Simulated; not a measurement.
# A test for a periodic distortion in a T-CrSe2 monolayer in a cell of 2 units, part 4 of 4

Does a charge-density wave form in a T-CrSe2 monolayer in a cell of 2 units, and how would photoemission show it?

DFT, PBE, plane-wave PAW, default files, scalar-relativistic (the session's first sound run).

So far, work function, upper face (eV): step 2 (the plain sheet) 5.65; step 3 (relaxation) 5.53; step 4 (unfolding onto the small cell) 5.52.

**5. With PBEsol**

This step: DFT, PBEsol, plane-wave PAW, default files, scalar-relativistic.

The run is repeated with PBEsol on the same cell, to see how much the levels hang on the functional.

Input file input.yaml:

```yaml
crystal:
  lattice:
    - [5.292098706, 3.055394612, 0.0]
    - [-1.764032902, 3.055394612, 0.0]
    - [0.0, 0.0, 17.8535955168]
  atoms:
    - { symbol: Se, position: [0.6786853272, 0.0133099237, 0.5741572359] }
    - { symbol: Se, position: [0.1742351964, 0.5134156715, 0.5866875516] }
    - { symbol: Cr, position: [0.0370231422, 0.0135058933, 0.4981703548], spin: 3.0 }
    - { symbol: Cr, position: [0.4831001588, 0.5132189185, 0.5008311549], spin: 3.0 }
    - { symbol: Se, position: [0.8414647725, 0.5134494042, 0.4248344814] }
    - { symbol: Se, position: [0.3458962828, 1.0133195688, 0.4123141014] }
magnetization:
  spin_polarized: true
kpoints:
  mp_grid: { grid: [8, 12, 1] }
scf:
  occupations: { method: fermi_dirac, width: 0.02 }
  n_extra_bands: 9
hamiltonian:
  xc: pbesol
  pseudopotentials: { kind: paw }
output:
  forces: true
  write_potential: true
  volumetric_format: []
  eigenstates:
    kpoints:
      - [0.0, 0.33333333, 0.0]
      - [-0.05, 0.31666667, 0.0]
      - [-0.1, 0.3, 0.0]
      - [-0.15, 0.28333333, 0.0]
      - [-0.2, 0.26666667, 0.0]
      - [-0.25, 0.25, 0.0]
      # [... 39 more points ...]
      - [0.0, 0.26666667, 0.0]
      - [0.0, 0.3, 0.0]
    e_range: [-4.0, 2.5]
    unfold: { supercell_matrix: [[2, 1, 0], [0, 1, 0], [0, 0, 1]] }
```

The run is started by

```console
> dft run input.yaml --threads 4 --pin off --max-ram 12288MiB --backend cpu --events-out ev --progress --plain --runs-dir out
```

Numbers of over 12 decimals in the logs are rounded to 6 here.

The program printed:

```text
[...]
Crystal: 6 atoms, lattice volume = 384.910 Å³
Basis set: ecut = 420 eV, 7517 PW (Γ), exchange–correlation on 90×48×240 points (8 copies of the dense FFT grid, shifted against one another)
Bands: 55, of which v1, the nominal top of the filled ones, is band 46 counted from 1 (45 counted from 0)
Symmetry: 1 space group operations
[...]
k-points: 50 of 96 (time reversal used)
[...]
Starting moments: Σ|m| = 6 μB on 2 of 6 sites
[...]
SCF iter   1: F=—  HF=-28399.942432 eV  |F-HF|=—  |Δ(HF+E_count)|=         —  Δρ=4.63e-2 (↑4.63e-2 ↓2.00e-2)  dr2=1.73e1  dr2_m=9.72e-1  M=4.000 μB ∫|m|=4.797 μB  β_m=0.30  ethr=3.10e-3  ⟨swp⟩=8.6  Hψ=22958  notcnv=0
[...]
SCF iter  17: F=-28397.443065 eV  HF=-28397.443065 eV  |F-HF|=1.78e-9  |Δ(HF+E_count)|=  2.76e-10  Δρ=4.12e-7 (↑3.61e-7 ↓4.12e-7)  dr2=4.02e-9  dr2_m=2.71e-11  M=4.193 μB ∫|m|=6.085 μB  ethr=6.52e-11  ⟨swp⟩=14.7  Hψ=37387  notcnv=0
SCF 1 converged in 17 iterations: F = -28397.443065 eV  dr2 = 4.02e-9
[...]
SCF converged after 17 iterations
Magnetization: 4.1933 μB (48.0967 up, 43.9033 down)
Absolute magnetization: 6.0458 μB (∫|ρ↑−ρ↓|, with the PAW one-centre terms)
[...]
Per-site moments (μB) at R_I (Å): [(-0.166189, 1.031495), (-0.140049, 1.002971), (2.267098, 1.002987), (2.267053, 1.002971), (-0.166222, 1.031536), (-0.140080, 1.002987)]
Free energy (F): -28397.443065 eV
[...]
Internal energy: -28397.440410 eV  (E = F + TS)
E sigma→0 (E₀):  -28397.441738 eV
Entropy (-TS):   -0.002655 eV (-0.442 meV/atom)
Fermi energy:    -0.654519 eV
[...]
--- Forces (eV/Å), atoms counted from 1 ---
  atom   1  Se    -0.04165294    -0.02433983    -0.35230988
  atom   2  Se     0.02108985     0.01218303    -0.39733162
  atom   3  Cr     0.02989346     0.01585778    -0.02305658
  atom   4  Cr    -0.02971446    -0.01533565     0.02256791
  atom   5  Se     0.04134924     0.02370485     0.35284973
  atom   6  Se    -0.02096473    -0.01207030     0.39728003
  max |Σ_I F_I| component: 4.27e-7 eV/Å
--- Band table (eV; the first three rows and the last of 100) ---
  k-point 0 ↑: bands = [... 42 lower, -1.8225, -1.7532, -1.4723, -1.4576, -1.3342, -1.0932, 0.2051, 0.2159, ... 5 higher]
  k-point 1 ↑: bands = [... 42 lower, -1.9539, -1.7331, -1.4133, -1.3596, -1.2861, -1.0536, 0.0239, 0.2062, ... 5 higher]
  k-point 2 ↑: bands = [... 42 lower, -2.2425, -1.6932, -1.5820, -1.1969, -1.1515, -0.9117, -0.2370, 0.1013, ... 5 higher]
  k-point 49 ↓: bands = [... 42 lower, -2.0511, -2.0505, -0.0434, -0.0431, 1.1993, 1.1994, 1.4515, 1.4516, ... 5 higher]
```

Run time: 3.3 min. Hardware: 4 threads of Arm Neoverse V1, shared host; peak memory 2.3 GiB.

This step gave:

```yaml
free_energy: -28397.4431 eV
energy_at_zero_smearing: -28397.4417 eV
smearing_term_ts: 0.002655 eV
fermi_energy: -0.6545 eV
magnetization: 4.193 μB
absolute_magnetization: 6.046 μB
site_moments: -0.1662, -0.1400, 2.267, 2.267, -0.1662, -0.1401 μB
work_function_upper_face: 5.549 eV
work_function_lower_face: 5.549 eV
```

A(k,E), total, spin up over k along the path and E. Zero: Fermi level.

Ten even steps from '0' (0.1 eV⁻¹) to '9' (5.1 eV⁻¹), each cell a mean:
```
323320024201110121121034552343
242013551010001002200210035111
411223311200000200001100002665
233332111000000121021000000011
000000000012431112200000000000
000000001478687543211110011000
111124566420001433321000000111
222221010000000001200000000012
000112233200000132242000000100
665422344443334434325422223576
324444432336665332333553686323
002454445664545543211147533210
553113442136665335764567533455
000022001475556653357775321000
001340005522112532236556842100
113301343100000031110010154521
563002332000000022110000022245
865555321000000015532110014689
345544355569997543234677886532
111463321242224300003545444001
002313313300000242453000001300
013002342000000025530000000220
```
Columns: k along the path (Å⁻¹) from 0 to 2.81; rows upwards: E (eV) from -3.7 to 2.2.

Peaks of A(k,E) at the labelled points: for each region the eleven nearest the zero at most, each over 6 % of that point's highest, and the highest may be left out; weight and spread sum the levels within three half widths or 0.3 eV, so near peaks share levels. Peaks of the spectral function:

```tsv
point	weight on	E (eV)	A (1/eV)	weight near the peak	rms spread of levels (eV)
K	total	-1.78	5.334	0.86	0.079
K	total	-1.5	0.906	1.464	0.277
K	total	-1.22	4.187	1.003	0.105
K	total	-1.08	2.727	0.931	0.062
K	total	-0.44	7.564	1.612	0.05
K	total	0.2	2.57	0.689	0.095
K	total	0.4	2.282	0.689	0.095
K	total	1.06	5.499	0.841	0.005
K	total	1.42	3.952	1.088	0.056
K	total	1.52	4.809	1.886	0.165
K	total	1.8	6.195	2.446	0.166
Γ	total	-1.32	4.949	1.95	0.135
Γ	total	-1.16	5.951	2.385	0.136
Γ	total	-0.96	6.31	3.372	0.182
Γ	total	-0.82	6.147	2.653	0.139
Γ	total	-0.68	6.389	3.012	0.186
Γ	total	-0.44	4.306	1.427	0.119
Γ	total	0.36	7.695	1.747	0.037
Γ	total	0.4	7.762	1.747	0.037
Γ	total	0.86	13.26	3.534	0.096
Γ	total	1.08	5.905	3.366	0.09
Γ	total	1.4	5.741	0.864	0
M	total	-1.5	5.11	3.74	0.217
M	total	-1.24	8.558	3.237	0.152
M	total	-1.1	6.943	3.842	0.191
M	total	-0.98	3.077	3.457	0.18
M	total	-0.8	8.067	2.347	0.145
M	total	-0.44	2.892	0.573	0.11
M	total	0.36	1.293	0.253	0.037
M	total	0.4	1.259	0.253	0.037
M	total	0.76	5.748	1.213	0.068
M	total	1.1	1.952	0.634	0.099
M	total	1.4	1.077	0.136	0
```

From the Fermi level. Planar mean, electrostatic potential against z:

z (Å), planar mean, electrostatic potential (eV) and a bar from the least value:
```
      0.0       5.55 ##############################
      0.5       5.55 ##############################
      1.0       5.55 ##############################
      1.5       5.55 ##############################
      2.0       5.55 ##############################
      2.5       5.55 ##############################
      3.0       5.55 ##############################
      3.5       5.55 ##############################
      4.0       5.55 ##############################
      4.5       5.54 ##############################
      5.0       5.52 ##############################
      5.5       5.41 ##############################
      6.0       4.93 #############################
      6.5       2.63 #######################
      7.0      -1.97 #############
      7.5      -3.50 ##########
      8.0      -4.55 #######
      8.5      -6.76 ##
      9.0      -7.85 
      9.5      -6.00 ####
     10.0      -4.12 ########
     10.5      -3.17 ##########
     11.0      -0.73 ################
     11.5       3.81 ##########################
     12.0       5.17 #############################
     12.5       5.47 ##############################
     13.0       5.53 ##############################
     13.5       5.54 ##############################
     14.0       5.55 ##############################
     14.5       5.55 ##############################
     15.0       5.55 ##############################
     15.5       5.55 ##############################
     16.0       5.55 ##############################
     16.5       5.55 ##############################
     17.0       5.55 ##############################
     17.5       5.55 ##############################
```

Levels are drawn here with a half width of 0.05 eV, so heights of A(k,E) don't compare between steps with other widths.

Side by side:

```tsv
quantity	this run	base run	difference
work function, upper face (eV)	5.5489	5.5223	0.0266
work function, lower face (eV)	5.5489	5.5223	0.0266
```

The cell carries a net spin moment of 4.19 μB and an absolute one of 6.05 μB.

**6. Results**

```json
{"least gap of the main run, on its meshes and path": "under 0.05 eV or none", "weight of the stored levels near the edges (6 eV each way at most) held by levels of under half a state": "30 %, in 18.2 levels a point", "work function, upper face": "5.52 eV", "strongest listed peak within 13 eV of the zero, at 1486.7 eV": "12.2 eV binding, mostly Se 4s", "strongest listed peak within 13 eV of the zero, at 21.2 eV": "2.0 eV binding, mostly Se 4p", "Cr 3d centre of the filled part": "-2.39 eV (4.9 states an atom)", "DOS at the Fermi level, a formula unit's cell": "1.18 against 2.23 states/eV in the plain cell (other meshes)"}
```

In words: In a T-CrSe2 monolayer in a cell of 2 units, 24 % of the unfolded weight of the stored levels near the edges (6 eV each way at most) lies in levels of weight 0.8 or more, which follow one band of the small cell, and 30 % in levels under 0.5 (counting the strongest levels, 40 or so a point); close or degenerate levels can share a band's weight without a visible splitting, and the cell has no clear gap on its mesh. The gain in energy isn't known, since no plain cell was relaxed on a matching mesh. After relaxation the atoms stand up to 0.17 Å off the plain lattice's sites, so a distortion of this period survives. At 21.2 eV the valence spectrum has its highest listed peaks within 10.7 eV at 0.5 eV (Se 4p), 1.1 eV (Se 4p), 2.0 eV (Se 4p), 2.6 eV (Se 4p) and 4.0 eV (Se 4p). At 1486.7 eV the valence spectrum has its highest listed peaks within 13 eV at 0.5 eV (Se 4p), 2.0 eV (Se 4p), 2.6 eV (Se 4p), 4.0 eV (Se 4p) and 12.2 eV (Se 4s). The shell named is the one with most of the intensity, cross sections included, not always the one with most states there. In the main run, from 1486.7 eV towards hard X-rays the Se 4s share grows by 34 points, as its cross section falls more slowly with photon energy than those of the shells it gains on. With PBEsol, the work function moves from 5.52 to 5.55 eV. The state is magnetic, reached from one typed start. The structure comes from a computed Materials Project entry, not from a measurement. Small or evenly spaced maxima in the DOS and spectra can be ripples of the k-mesh. Point labels of the unfolded spectra are those of the small cell's ideal zone; band tables of other cells use their own zones, and a strained cell shifts the points a little. In an ordered cell, fractional weights come from the new period, which folds the small cell's bands onto each other and mixes them.

[Logs are printed without paths, hosts, clocks, repeated set-up lines and the standing remarks that a program may print on its own settings, such as how far it seeks lower states.]

[Hosts, paths, dates, database ids (printed as entryN), source tags and the programs' standing remarks are cut or masked in the printed files.]

[Maps of the electrostatic potential energy from the program leave out the sawtooth potential of an applied field or a dipole correction, so their vacuum need not be flat; work functions include it.]
